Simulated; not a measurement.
# NbRh3: unfolded bands, part 2 of 2

Wanted: the spectral function A(k,E) of NbRh3 along the parent's path.

DFT, LDA, plane-wave PAW, default files, scalar-relativistic.

So far: The structure; Effective bands.

## 2. Effective bands (continued)

Maxima picked by a test of local sharpness, so broad peaks and shoulders can be missing; peaks within 0.45 eV of a curve's cut are left out. Valence peaks, by row:

```tsv
photon energy (eV)	binding energy (eV)	height (% of the maximum within 13 eV)	main shell	its share (%)
21.2	4.7	76.39	Rh 4d	76.44
21.2	2.3	100	Rh 4d	80.85
150	4.7	75.63	Rh 4d	83.18
150	2.3	100	Rh 4d	87.11
900	4.65	74.24	Rh 4d	90.76
900	2.3	100	Rh 4d	92.95
1487	4.65	74.4	Rh 4d	90.72
1487	2.3	100	Rh 4d	93.12
9252	4.8	82.34	Rh 4d	74.45
9252	2.3	100	Rh 4d	86.58
```

Shapes are the site's partial DOS without matrix elements, which overweights lines from ligand s bands. Table of intensity by emission energy less the core level's binding energy, zero at the Fermi level; read off at these points; values in % of the unpolarised maximum:

```tsv
emission energy less the core level's binding energy (eV)	Rh L-beta2	Nb L-beta2
-9.07	8.17	7.77
-8.78	9.18	8.84
-8.47	10.4	10.1
-8.18	11.9	11.8
-7.97	13.0	13.1
-7.67	15.1	15.6
-7.38	17.8	18.8
-7.08	21.1	23.0
-6.78	25.3	28.7
-6.47	30.7	36.2
-6.28	34.9	42.2
-5.97	42.2	52.8
-5.67	50.4	64.5
-5.38	59.1	75.8
-5.08	67.4	85.0
-4.78	74.7	91.1
-4.58	78.8	93.2
-4.28	84.0	94.4
-3.98	88.1	94.2
-3.67	91.5	94.0
-3.38	94.5	94.4
-3.08	97.2	95.8
-2.88	98.6	97.1
-2.58	99.9	99.2
-2.48	100.0	99.6
-2.27	99.6	100.0
-1.98	97.5	98.6
-1.68	93.5	95.0
-1.38	87.7	89.6
-1.18	82.9	85.3
-0.88	74.6	77.5
-0.57	65.4	68.1
-0.28	55.7	57.2
0.03	46.3	46.1
0.33	37.9	36.1
0.53	33.0	30.5
0.82	26.8	23.8
1.12	22.0	18.9
1.43	18.3	15.4
```

Window up to 9.0 eV. Shell moments, by row:

```tsv
element	shell	occupied states an atom	centre of occupied part (eV)	rms width of occupied part (eV)	centre up to the window's top (eV)	rms width up to the window's top (eV)
Rh	5s	0.6831	-4.175	1.804	0.05544	4.785
Rh	5p*	0.1428	-2.389	1.567	4.249	3.774
Rh	4d	8.142	-2.917	1.49	-2.094	2.302
Nb	5s	0.8462	-3.996	2.158	-0.1594	4.922
Nb	5p*	0.1838	-2.781	1.626	3.816	4.118
Nb	4d	4.075	-3.118	1.628	-0.03303	2.973
```

Shapes are the site's partial DOS without matrix elements, which overweights lines from ligand s bands. Emission peaks, by row:

```tsv
line	energy (eV)	height (%)
Rh L-beta2	-2.45	100
Nb L-beta2	-2.3	100
```

Recipe: projected DOS times atomic cross section and asymmetry factor (unpolarised light, 45° from the beam), occupied states only, Fermi edge at 77 K, a Lorentzian width of 0.1 eV growing by 0.08 eV per eV of binding energy, and a resolution of 0.45 eV. Curves are cut 10 eV under the photon energy, above any shell that the free atom's threshold puts out of reach, or at the lower edge of the window: 9.1 eV at 21.2 eV, 9.1 eV at 150 eV, 9.1 eV at 900 eV, 9.1 eV at 1486.7 eV and 9.1 eV at 9251.7 eV. A star in tables and legends marks shells that hold the states left over by the projection (1.2 % of the filled ones), a stand-in for orbitals that the files don't project on. Matrix elements of the solid and inelastic losses aren't modelled, nor non-dipole terms, which matter above 3 keV.

Share of each shell in the spectrum's area (%), by photon energy:

```tsv
shell	21.2 eV	150 eV	900 eV	1486.7 eV	9251.7 eV
Rh 5s	0.0	1.1	0.7	1.1	11.8
Rh 4d	79.2	85.4	91.9	91.8	79.6
Nb 5s	0.0	0.4	0.2	0.4	3.6
Nb 4d	20.7	13.1	7.1	6.5	4.5
```

Cross sections used, in Mb an electron:

```tsv
shell	21.2 eV	150 eV	900 eV	1486.7 eV	9251.7 eV
Rh 5s	0.015	0.0092	6.2e-4	2.5e-4	6.9e-6
Rh 4d	3.0	0.045	0.0057	0.0015	3.2e-6
Nb 5s	0.024	0.0080	4.8e-4	2.0e-4	5.1e-6
Nb 4d	5.1	0.044	0.0026	6.5e-4	1.1e-6
```

States with weight above 0.08 nearest the zero at Γ of the zone, within the window kept, -7.6 to 3.0 eV (levels that the program groups as degenerate share a row):

```tsv
E (eV)	weight, total
-7.61	0.99
-2.58	2.81
-0.54	1.67
2.70	0.28
```

States with weight above 0.08 nearest the zero at X of the zone, within the window kept, -7.6 to 3.0 eV (levels that the program groups as degenerate share a row):

```tsv
E (eV)	weight, total
-6.10	0.66
-5.75	0.33
-5.54	0.99
-0.54	0.11
0.46	0.33
0.96	1.00
2.70	0.57
```

States with weight above 0.08 nearest the zero at U of the zone, within the window kept, -7.6 to 3.0 eV (levels that the program groups as degenerate share a row):

```tsv
E (eV)	weight, total
-5.17	0.89
-4.85	0.09
-4.32	0.96
-1.55	0.86
-1.20	0.14
-0.52	0.49
0.21	0.35
1.74	0.32
1.89	0.12
2.48	0.57
```

States with weight above 0.08 nearest the zero at K of the zone, within the window kept, -7.6 to 3.0 eV (levels that the program groups as degenerate share a row):

```tsv
E (eV)	weight, total
-5.17	0.89
-4.85	0.09
-4.32	0.96
-1.55	0.86
-1.20	0.14
-0.52	0.49
0.21	0.35
1.74	0.32
1.89	0.12
2.48	0.57
```

At this lattice the functional leaves a pressure of -9.7 GPa, which narrows the bands against the functional's own equilibrium. At the Fermi level the DOS is 2.14 states/eV a cell, and on the broadened curves Rh 4d holds 79 % of the total there.

## 3. Outcome

```
least gap of the main run, on its meshes and path                                                       : under 0.05 eV or none
weight of the stored levels near the edges (6 eV each way at most) held by levels of under half a state : 34 %, in 9.2 levels a point
strongest listed peak within 13 eV of the zero, at 1486.7 eV                                            : 2.3 eV binding, mostly Rh 4d
strongest listed peak within 13 eV of the zero, at 21.2 eV                                              : 2.3 eV binding, mostly Rh 4d
Rh 4d centre of the filled part                                                                         : -2.92 eV (8.1 states an atom)
```

In NbRh3, 47 % of the unfolded weight of the stored levels near the edges (6 eV each way at most) lies in levels of weight 0.8 or more, which follow one band of the small cell, and 34 % in levels under 0.5; close or degenerate levels can share a band's weight without a visible splitting, and the cell has no clear gap on its mesh. At 21.2 eV the valence spectrum has its highest listed peaks within 8.65 eV at 2.3 eV (Rh 4d) and 4.7 eV (Rh 4d). At 1486.7 eV the valence spectrum has its highest listed peaks within 8.65 eV at 2.3 eV (Rh 4d) and 4.7 eV (Rh 4d). The shell named is the one with most of the intensity, cross sections included, not always the one with most states there. In the main run, from 1486.7 eV towards hard X-rays the Rh 5s share grows by 11 points, as its cross section falls more slowly with photon energy than those of the shells it gains on. The small cell is a construct: the lattice that results if the sites told apart by the superstructure are taken as alike. No such crystal need exist. Point labels of the unfolded spectra are those of the small cell's ideal zone; band tables of other cells use their own zones, and a strained cell shifts the points a little. In an ordered cell, fractional weights come from the new period, which folds the small cell's bands onto each other and mixes them.

Measured cost: 2.9 s on 4 threads of Intel Xeon 6975P-C (Granite Rapids), shared host (SCF, states at listed k-points, bands and DOS, LDA, NbRh3, 4 atoms, k-mesh 10×10×10, cutoff 420 eV, dense mesh 12×12×12).

[Logs are printed without paths, hosts, clocks, repeated set-up lines and the standing remarks that a program may print on its own settings, such as how far it seeks lower states.]

[Hosts, paths, dates, database ids (printed as entryN), source tags and the programs' standing remarks are cut or masked in the printed files.]

[Maps of the electrostatic potential energy from the program leave out the sawtooth potential of an applied field or a dipole correction, so their vacuum need not be flat; work functions include it.]
